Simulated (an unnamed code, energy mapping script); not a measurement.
# CrPdO2: exchange couplings from total energies, part 2 of 3

Aim: the exchange couplings of CrPdO2 from the energies of a few collinear orders, and the ordering temperature that they give.

PBEsol with U = 1.16 eV on Cr d, ortho-atomic projectors; plane waves, U on orthogonalised atomic orbitals unless named otherwise, collinear spin, no spin–orbit coupling.

So far. Step 4 (Order 1: parallel, cell A of 8 atoms): The run ends ferromagnetic.

**5. Compensated +− start in cell A (8 atoms)**

This order reverses 4 of the 6 neighbours at 2.94 Å, 4 of the 6 neighbours at 5.10 Å and 4 of the 6 neighbours at 6.25 Å, counted for an average magnetic atom.

input.yaml

```yaml
crystal:
  lattice:
    - [-1.47205629, 2.549676286, 0.0]
    - [-4.41616887, -2.549676286, 0.0]
    - [1.47205629, 0.849892095, 6.01939764]
  atoms:
    - { symbol: Cr, position: [0.5, 0.0, 0.5], spin: 3.0 }
    - { symbol: Cr, position: [0.0, 0.5, 0.5], spin: -3.0 }
    - { symbol: Pd, position: [0.5, 0.5, 0.0] }
    - { symbol: Pd, position: [0.0, 0.0, 0.0] }
    - { symbol: O, position: [0.5, 0.38867409, 0.66602227] }
    - { symbol: O, position: [0.0, 0.88867409, 0.66602227] }
    - { symbol: O, position: [0.5, 0.61132591, 0.33397773] }
    - { symbol: O, position: [0.0, 0.11132591, 0.33397773] }
magnetization:
  spin_polarized: true
kpoints:
  mp_grid: { grid: [13, 8, 7] }
hamiltonian:
  xc: pbesol
  hubbard:
    sites:
      - { species: Cr, l: d, u_eff: 1.16 }
      - { site: 0, l: d, u_eff: 1.16, starting_ns: [{ spin: up, occupation_matrix: cr1_major }, { spin: down, occupation_matrix: cr1_minor }] }
      - { site: 1, l: d, u_eff: 1.16, starting_ns: [{ spin: up, occupation_matrix: cr1_minor }, { spin: down, occupation_matrix: cr1_major }] }
    projectors: ortho-atomic
    occupation_matrices:
      cr1_major:
        matrix:
          - [0.968, 0.0, 0.0, 0.0, 0.0]
          - [0.0, 0.573, 0.0, 0.0, -0.287]
          - [0.0, 0.0, 0.573, -0.287, 0.0]
          - [0.0, 0.0, -0.287, 0.754, 0.0]
          - [0.0, -0.287, 0.0, 0.0, 0.754]
      cr1_minor:
        matrix:
          - [0.096, 0.0, 0.0, 0.0, 0.0]
          - [0.0, 0.199, 0.0, 0.0, 0.072]
          - [0.0, 0.0, 0.199, 0.072, 0.0]
          - [0.0, 0.0, 0.072, 0.163, 0.0]
          - [0.0, 0.072, 0.0, 0.0, 0.163]
scf:
  occupations: { method: fermi_dirac, width: 0.05 }
output:
  eigenvalues: true
  write_density: true
  write_potential: true
  elf: true
  volumetric_format: npy
```

The run is started by

```bash
dft run input.yaml --threads 4 --pin off --max-ram 8192MiB --backend cpu --events-out ev --progress --plain --runs-dir out
```

Numbers of over 12 decimals in the logs are rounded to 6 here.

What it wrote:

```text
[...]
Crystal: 8 atoms, lattice volume = 90.370 Å³
Basis set: ecut = 420 eV, 1759 PW (Γ)
Bands: 57, of which v1, the nominal top of the filled ones, is band 44 counted from 1 (43 counted from 0)
Symmetry: 4 space group operations
[...]
k-points: 203 of 728
[...]
Starting moments: Σ|m| = 6 μB on 2 of 8 sites
Starting magnetic order: antiferromagnet; a translation exchanges its spin sublattices: spin-degenerate at every k-point
[...]
SCF iter   1: F=—  HF=-22755.287734 eV  |F-HF|=—  |Δ(HF+E_count)|=         —  Δρ=6.48e-2 (↑6.48e-2 ↓6.48e-2)  dr2=1.43e1  dr2_m=5.41e-1  M=0.000 μB ∫|m|=6.196 μB  β_m=1.00  ethr=3.10e-3  ⟨swp⟩=5.8  Hψ=37970  notcnv=0  defer=57
[...]
SCF iter  14: F=-22754.349934 eV  HF=-22754.349934 eV  |F-HF|=1.13e-8  |Δ(HF+E_count)|=   6.56e-8  Δρ=1.81e-6 (↑1.81e-6 ↓1.81e-6)  dr2=1.76e-8  dr2_m=8.51e-10  M=0.000 μB ∫|m|=5.972 μB  ethr=1.14e-10  ⟨swp⟩=8.7  Hψ=31959  notcnv=0
SCF 1 converged in 14 iterations: F = -22754.349934 eV  dr2 = 1.76e-8
[...]
SCF converged after 14 iterations
Magnetization: 0.0000 μB (44.0000 up, 44.0000 down)
Absolute magnetization: 5.9876 μB (∫|ρ↑−ρ↓|, with the PAW one-centre terms)
[...]
Per-site moments (μB) at R_I (Å): [(2.309528, 0.813365), (-2.309528, 0.813365), (-0.010791, 0.829267), (0.010791, 0.829267), (0.00214097, 0.813365), (-0.00214097, 0.813365), (0.00214097, 0.813365), (-0.00214097, 0.813365)]
Free energy (F): -22754.349934 eV
[...]
Internal energy: -22754.340494 eV  (E = F + TS)
E sigma→0 (E₀):  -22754.345214 eV
Entropy (-TS):   -0.009440 eV (-1.180 meV/atom)
Fermi energy:    13.492641 eV
[...]
--- Specified on-site occupations, and those of the state reported ---
  electrons in the specified blocks: 8.8840 specified, 8.8871 found
[...]
--- Band table (eV; the first three rows and the last of 406) ---
  k-point 0 ↑: bands = [... 40 lower, 12.2168, 12.4956, 12.5687, 13.1315, 13.9743, 15.4630, 15.7461, 15.9414, ... 9 higher]
  k-point 1 ↑: bands = [... 40 lower, 12.3218, 12.5388, 12.6116, 13.1315, 14.0243, 15.5337, 15.7337, 15.9600, ... 9 higher]
  k-point 2 ↑: bands = [... 40 lower, 12.5585, 12.6925, 12.7133, 13.1314, 14.1486, 15.5483, 15.7019, 16.0031, ... 9 higher]
  k-point 202 ↓: bands = [... 40 lower, 12.6116, 13.1014, 13.1017, 14.1623, 14.1855, 15.5629, 15.9200, 16.4466, ... 9 higher]
Occupation matrices written to <dir>
```

Wall time 25 s (4 threads of Arm Neoverse V2, shared host); peak memory 1.6 GiB.

Spin moment in the sphere by atom:

| atom | spin moment in the sphere (μB) |
| --- | --- |
| Cr1 | 2.31 |
| Cr2 | -2.31 |
| Pd3 | -0.01 |
| Pd4 | 0.01 |
| O5 | 0.00 |
| O6 | 0.00 |
| O7 | 0.00 |
| O8 | 0.00 |

The run ends antiferromagnetic, 28.40 meV a magnetic atom below the parallel order of its cell (energies taken at zero occupation width, not the printed F).

Spin density in the bc plane at fractional x = 0.000, with atoms of Cr and Pd and O within 0.2 Å of it.

Ten even steps from '0' (-3.7 e/Å³) to '9' (0.1 e/Å³), each cell a mean:
```
99999999999999
99999999999999
99999999999999
99999999999999
99999999999999
99999999999999
99999986899999
99999841699999
99999720589999
99999955799999
99999988999999
99999999999999
99999999999999
99999999999999
99999999999999
99999999999999
99999999999999
```
Columns run along b (5.1 Å), rows up along c (6.3 Å). Atoms in or near the plane, at fractional coordinates: Cr at (0.50, 0.50), Pd at (0.00, 0.00), O at (0.89, 0.67), O at (0.11, 0.33).

ELF in the bc plane at fractional x = 0.000, with atoms of Cr and Pd and O within 0.2 Å of it. It is the smooth field of the valence electrons, not physical close to the nuclei.

Ten even steps from '0' (0.02) to '9' (0.93), each cell a mean:
```
45311111111354
44211111111343
21000000000122
62000000002477
84000000015877
84000002127846
62000146516878
20101489723675
13531599831221
68872388510002
85684143100015
84684110000027
88751000000015
44310000000012
22211000000122
45521111111245
24421111111244
```
Columns run along b (5.1 Å), rows up along c (6.3 Å). Atoms in or near the plane, at fractional coordinates: Cr at (0.50, 0.50), Pd at (0.00, 0.00), O at (0.89, 0.67), O at (0.11, 0.33).

**6. A changed input**

The input is changed once more, to see how this run answers a poor choice.

input.yaml, as its differences from that of step 5:

```diff
@@ -43,7 +43,5 @@
   occupations: { method: fermi_dirac, width: 0.05 }
+  mixing_beta: 400
+  max_iter: 60
 output:
   eigenvalues: true
-  write_density: true
-  write_potential: true
-  elf: true
-  volumetric_format: npy
```

What it wrote:

```text
Error: YAML parse error: error: line 44 column 3: unknown field `mixing_beta`, expected one of max_iter, algorithm, n_extra_bands, self_checks, convergence, lower_state_search, omitted_lower_state_checks, lower_solution_reach, mixing, occupations, eigensolver, initial_density, exx
  --> <input>:44:3
   |
42 | scf:
43 |   occupations: { method: fermi_dirac, width: 0.05 }
44 |   mixing_beta: 400
   |   ^ unknown field `mixing_beta`, expected one of max_iter, algorithm, n_extra_bands, self_checks, convergence, lower_state_search, omitted_lower_state_checks, lower_solution_reach, mixing, occupations, eigensolver, initial_density, exx
45 |   max_iter: 60
46 | output:
   |
```

Elapsed: 0.02 s, on 4 threads; peak memory 0.024 GiB.

The input was rejected at the start.

The program's message: “Error: YAML parse error: error: line 44 column 3: unknown field `mixing_beta`, expected one of max_iter, algorithm, n_extra_bands, self_checks, convergence, lower_state_search, omitted_lower_state_che …”

The change that led to it: scf.mixing_beta = 400.

**7. Order 3: parallel, cell B of 12 atoms**

The parallel order again, as the reference for this cell.

input.yaml

```yaml
crystal:
  lattice:
    - [1.47205629, -2.549676286, 0.0]
    - [-1.47205629, -0.849892095, -6.01939764]
    - [5.88822516, 5.099352572, 0.0]
  atoms:
    - { symbol: Cr, position: [0.833333333, 0.5, 0.666666667], spin: 3.0 }
    - { symbol: Cr, position: [0.5, 0.5, 0.0], spin: 3.0 }
    - { symbol: Cr, position: [0.166666667, 0.5, 0.333333333], spin: 3.0 }
    - { symbol: Pd, position: [0.0, 0.0, 0.0] }
    - { symbol: Pd, position: [0.666666667, 0.0, 0.333333333] }
    - { symbol: Pd, position: [0.333333333, 0.0, 0.666666667] }
    - { symbol: O, position: [0.703775303, 0.33397773, 0.407550607] }
    - { symbol: O, position: [0.37044197, 0.33397773, 0.74088394] }
    - { symbol: O, position: [0.037108637, 0.33397773, 0.074217273] }
    - { symbol: O, position: [0.962891363, 0.66602227, 0.925782727] }
    - { symbol: O, position: [0.62955803, 0.66602227, 0.25911606] }
    - { symbol: O, position: [0.296224697, 0.66602227, 0.592449393] }
magnetization:
  spin_polarized: true
kpoints:
  mp_grid: { grid: [13, 7, 13] }
hamiltonian:
  xc: pbesol
  hubbard:
    sites:
      - { species: Cr, l: d, u_eff: 1.16 }
      - { site: 0, l: d, u_eff: 1.16, starting_ns: [{ spin: up, occupation_matrix: cr1_major }, { spin: down, occupation_matrix: cr1_minor }] }
      - { site: 1, l: d, u_eff: 1.16, starting_ns: [{ spin: up, occupation_matrix: cr1_major }, { spin: down, occupation_matrix: cr1_minor }] }
      - { site: 2, l: d, u_eff: 1.16, starting_ns: [{ spin: up, occupation_matrix: cr1_major }, { spin: down, occupation_matrix: cr1_minor }] }
    projectors: ortho-atomic
    occupation_matrices:
      cr1_major:
        matrix:
          - [0.968, 0.0, 0.0, 0.0, 0.0]
          - [0.0, 0.573, 0.0, 0.0, -0.287]
          - [0.0, 0.0, 0.573, -0.287, 0.0]
          - [0.0, 0.0, -0.287, 0.754, 0.0]
          - [0.0, -0.287, 0.0, 0.0, 0.754]
      cr1_minor:
        matrix:
          - [0.096, 0.0, 0.0, 0.0, 0.0]
          - [0.0, 0.199, 0.0, 0.0, 0.072]
          - [0.0, 0.0, 0.199, 0.072, 0.0]
          - [0.0, 0.0, 0.072, 0.163, 0.0]
          - [0.0, 0.072, 0.0, 0.0, 0.163]
scf:
  occupations: { method: fermi_dirac, width: 0.05 }
output:
  eigenvalues: true
```

What it wrote:

```text
[...]
Crystal: 12 atoms, lattice volume = 135.554 Å³
Basis set: ecut = 420 eV, 2647 PW (Γ)
Bands: 85, of which v1, the nominal top of the filled ones, is band 66 counted from 1 (65 counted from 0)
Symmetry: 12 space group operations
[...]
k-points: 322 of 1183
[...]
Starting moments: Σ|m| = 9 μB on 3 of 12 sites
[...]
k-point 1 ↑: bands = [... 62 lower, 12.2784, 12.4047, 12.5618, 12.6324, 12.6741, 12.6957, 12.7031, 13.0901, ... 15 higher]
  k-point 2 ↑: bands = [... 62 lower, 12.2800, 12.3179, 12.5749, 12.5837, 12.6190, 12.6701, 12.8067, 13.0403, ... 15 higher]
  k-point 321 ↓: bands = [... 62 lower, 13.8406, 15.7243, 15.7821, 15.9806, 16.2226, 16.5807, 16.6751, 16.6878, ... 15 higher]
Occupation matrices written to <dir>
[key lines of the parts left out:]
SCF converged after 19 iterations
Magnetization: 8.8229 μB (70.4114 up, 61.5886 down)
Free energy (F): -34131.443106 eV
Fermi energy:    13.449879 eV
```

It took 4.6 min on 4 threads; peak memory 5.1 GiB; 18 min of CPU time.

The run ends ferromagnetic. For each magnetic atom its energy differs from the parallel run of the first cell by -0.86 meV, an error that one common reference would have brought in.

**8. Order 4: uncompensated ++−, cell B of 12 atoms**

This order reverses 2.67 of the 6 neighbours at 2.94 Å, 4 of the 6 neighbours at 5.10 Å and 2.67 of the 6 neighbours at 6.25 Å, counted for an average magnetic atom.

input.yaml, as its differences from that of step 7:

```diff
@@ -8,3 +8,3 @@
     - { symbol: Cr, position: [0.5, 0.5, 0.0], spin: 3.0 }
-    - { symbol: Cr, position: [0.166666667, 0.5, 0.333333333], spin: 3.0 }
+    - { symbol: Cr, position: [0.166666667, 0.5, 0.333333333], spin: -3.0 }
     - { symbol: Pd, position: [0.0, 0.0, 0.0] }
@@ -29,3 +29,3 @@
       - { site: 1, l: d, u_eff: 1.16, starting_ns: [{ spin: up, occupation_matrix: cr1_major }, { spin: down, occupation_matrix: cr1_minor }] }
-      - { site: 2, l: d, u_eff: 1.16, starting_ns: [{ spin: up, occupation_matrix: cr1_major }, { spin: down, occupation_matrix: cr1_minor }] }
+      - { site: 2, l: d, u_eff: 1.16, starting_ns: [{ spin: up, occupation_matrix: cr1_minor }, { spin: down, occupation_matrix: cr1_major }] }
     projectors: ortho-atomic
```

What it wrote:

```text
[...]
Crystal: 12 atoms, lattice volume = 135.554 Å³
Basis set: ecut = 420 eV, 2647 PW (Γ)
Bands: 85, of which v1, the nominal top of the filled ones, is band 66 counted from 1 (65 counted from 0)
Symmetry: 4 space group operations
[...]
k-points: 322 of 1183
[...]
Starting moments: Σ|m| = 9 μB on 3 of 12 sites
[...]
k-point 1 ↑: bands = [... 62 lower, 12.4508, 12.4928, 12.6270, 12.6779, 12.7269, 13.0810, 13.1666, 15.0500, ... 15 higher]
  k-point 2 ↑: bands = [... 62 lower, 12.4283, 12.4786, 12.6225, 12.6360, 12.8451, 13.0646, 13.4424, 15.1145, ... 15 higher]
  k-point 321 ↓: bands = [... 62 lower, 13.0295, 13.8382, 14.0240, 14.1734, 15.5472, 15.8381, 16.0549, 16.2533, ... 15 higher]
Occupation matrices written to <dir>
[key lines of the parts left out:]
SCF converged after 16 iterations
Magnetization: 2.9479 μB (67.4739 up, 64.5261 down)
Free energy (F): -34131.504653 eV
Fermi energy:    13.486860 eV
```

Elapsed: 3.9 min, on 4 threads; peak memory 5.1 GiB; 15 min of CPU time.

The run ends ferrimagnetic, 21.05 meV a magnetic atom below the parallel order of its cell (energies taken at zero occupation width, not the printed F).

**9. Run 5 (parallel; cell C, 8 atoms)**

A new cell needs its own zero of energy.

input.yaml

```yaml
crystal:
  lattice:
    - [-2.94411258, 0.0, 0.0]
    - [0.0, 5.099352572, 0.0]
    - [1.47205629, -0.849892095, -6.01939764]
  atoms:
    - { symbol: Cr, position: [0.25, 0.75, 0.5], spin: 3.0 }
    - { symbol: Cr, position: [0.75, 0.25, 0.5], spin: 3.0 }
    - { symbol: Pd, position: [0.0, 0.0, 0.0] }
    - { symbol: Pd, position: [0.5, 0.5, 0.0] }
    - { symbol: O, position: [0.666988865, 0.555662955, 0.33397773] }
    - { symbol: O, position: [0.166988865, 0.055662955, 0.33397773] }
    - { symbol: O, position: [0.833011135, 0.944337045, 0.66602227] }
    - { symbol: O, position: [0.333011135, 0.444337045, 0.66602227] }
magnetization:
  spin_polarized: true
kpoints:
  mp_grid: { grid: [14, 8, 14] }
hamiltonian:
  xc: pbesol
  hubbard:
    sites:
      - { species: Cr, l: d, u_eff: 1.16 }
      - { site: 0, l: d, u_eff: 1.16, starting_ns: [{ spin: up, occupation_matrix: cr1_major }, { spin: down, occupation_matrix: cr1_minor }] }
      - { site: 1, l: d, u_eff: 1.16, starting_ns: [{ spin: up, occupation_matrix: cr1_major }, { spin: down, occupation_matrix: cr1_minor }] }
    projectors: ortho-atomic
    occupation_matrices:
      cr1_major:
        matrix:
          - [0.968, 0.0, 0.0, 0.0, 0.0]
          - [0.0, 0.573, 0.0, 0.0, -0.287]
          - [0.0, 0.0, 0.573, -0.287, 0.0]
          - [0.0, 0.0, -0.287, 0.754, 0.0]
          - [0.0, -0.287, 0.0, 0.0, 0.754]
      cr1_minor:
        matrix:
          - [0.096, 0.0, 0.0, 0.0, 0.0]
          - [0.0, 0.199, 0.0, 0.0, 0.072]
          - [0.0, 0.0, 0.199, 0.072, 0.0]
          - [0.0, 0.0, 0.072, 0.163, 0.0]
          - [0.0, 0.072, 0.0, 0.0, 0.163]
scf:
  occupations: { method: fermi_dirac, width: 0.05 }
output:
  eigenvalues: true
```

What it wrote:

```text
[...]
Crystal: 8 atoms, lattice volume = 90.370 Å³
Basis set: ecut = 420 eV, 1759 PW (Γ)
Bands: 57, of which v1, the nominal top of the filled ones, is band 44 counted from 1 (43 counted from 0)
Symmetry: 8 space group operations
[...]
k-points: 429 of 1568
[...]
Starting moments: Σ|m| = 6 μB on 2 of 8 sites
[...]
k-point 1 ↑: bands = [... 40 lower, 12.2915, 12.2927, 12.3431, 12.5516, 12.6051, 12.8669, 13.0753, 14.2340, ... 9 higher]
  k-point 2 ↑: bands = [... 40 lower, 12.2870, 12.3680, 12.3693, 12.5522, 12.7162, 12.8607, 13.0752, 14.2241, ... 9 higher]
  k-point 428 ↓: bands = [... 40 lower, 13.8997, 14.0018, 15.4073, 15.5480, 16.6706, 16.6866, 16.7173, 16.7200, ... 9 higher]
Occupation matrices written to <dir>
[key lines of the parts left out:]
SCF converged after 19 iterations
Magnetization: 5.8723 μB (46.9361 up, 41.0639 down)
Free energy (F): -22754.298772 eV
Fermi energy:    13.470580 eV
```

Elapsed: 2.3 min, on 4 threads; peak memory 3.2 GiB; 8.9 min of CPU time.

The run ends ferromagnetic. For each magnetic atom its energy differs from the parallel run of the first cell by -2.85 meV, an error that one common reference would have brought in.

**10. Compensated +− start in cell C (8 atoms)**

This order reverses 4 of the 6 neighbours at 2.94 Å, 4 of the 6 neighbours at 5.10 Å and 2 of the 6 neighbours at 6.25 Å, counted for an average magnetic atom.

input.yaml, as its differences from that of step 9:

```diff
@@ -7,3 +7,3 @@
     - { symbol: Cr, position: [0.25, 0.75, 0.5], spin: 3.0 }
-    - { symbol: Cr, position: [0.75, 0.25, 0.5], spin: 3.0 }
+    - { symbol: Cr, position: [0.75, 0.25, 0.5], spin: -3.0 }
     - { symbol: Pd, position: [0.0, 0.0, 0.0] }
@@ -24,3 +24,3 @@
       - { site: 0, l: d, u_eff: 1.16, starting_ns: [{ spin: up, occupation_matrix: cr1_major }, { spin: down, occupation_matrix: cr1_minor }] }
-      - { site: 1, l: d, u_eff: 1.16, starting_ns: [{ spin: up, occupation_matrix: cr1_major }, { spin: down, occupation_matrix: cr1_minor }] }
+      - { site: 1, l: d, u_eff: 1.16, starting_ns: [{ spin: up, occupation_matrix: cr1_minor }, { spin: down, occupation_matrix: cr1_major }] }
     projectors: ortho-atomic
```

What it wrote:

```text
[...]
Crystal: 8 atoms, lattice volume = 90.370 Å³
Basis set: ecut = 420 eV, 1759 PW (Γ)
Bands: 57, of which v1, the nominal top of the filled ones, is band 44 counted from 1 (43 counted from 0)
Symmetry: 4 space group operations
[...]
k-points: 429 of 1568
[...]
Starting moments: Σ|m| = 6 μB on 2 of 8 sites
[...]
k-point 1 ↑: bands = [... 40 lower, 12.3832, 12.4792, 12.5596, 13.1374, 14.2801, 15.2480, 15.6926, 15.8409, ... 9 higher]
  k-point 2 ↑: bands = [... 40 lower, 12.3343, 12.5253, 12.6030, 13.1374, 14.2219, 15.3578, 15.6969, 15.8914, ... 9 higher]
  k-point 428 ↓: bands = [... 40 lower, 12.5905, 13.1362, 13.1362, 14.2322, 14.2567, 15.4309, 15.8236, 16.4836, ... 9 higher]
Occupation matrices written to <dir>
[key lines of the parts left out:]
SCF converged after 15 iterations
Magnetization: 0.0000 μB (44.0000 up, 44.0000 down)
Free energy (F): -22754.361900 eV
Fermi energy:    13.572505 eV
```

It took 52 s on 4 threads; peak memory 2.9 GiB.

The run ends antiferromagnetic, 31.42 meV a magnetic atom below the parallel order of its cell (energies taken at zero occupation width, not the printed F).

(Part 2 of 3 ends here.)

[Logs and program files are shortened in this print: banners, set-up blocks, solver, clock and traceback lines can be left out without a mark of their own.]

[Logs are printed without paths, hosts, clocks, repeated set-up lines and the standing remarks that a program may print on its own settings, such as how far it seeks lower states.]

[Hosts, paths, dates, database ids (printed as entryN), source tags and the programs' standing remarks are cut or masked in the printed files.]

[Where a cell is said to come from a database of computed structures, the database is the Materials Project.]
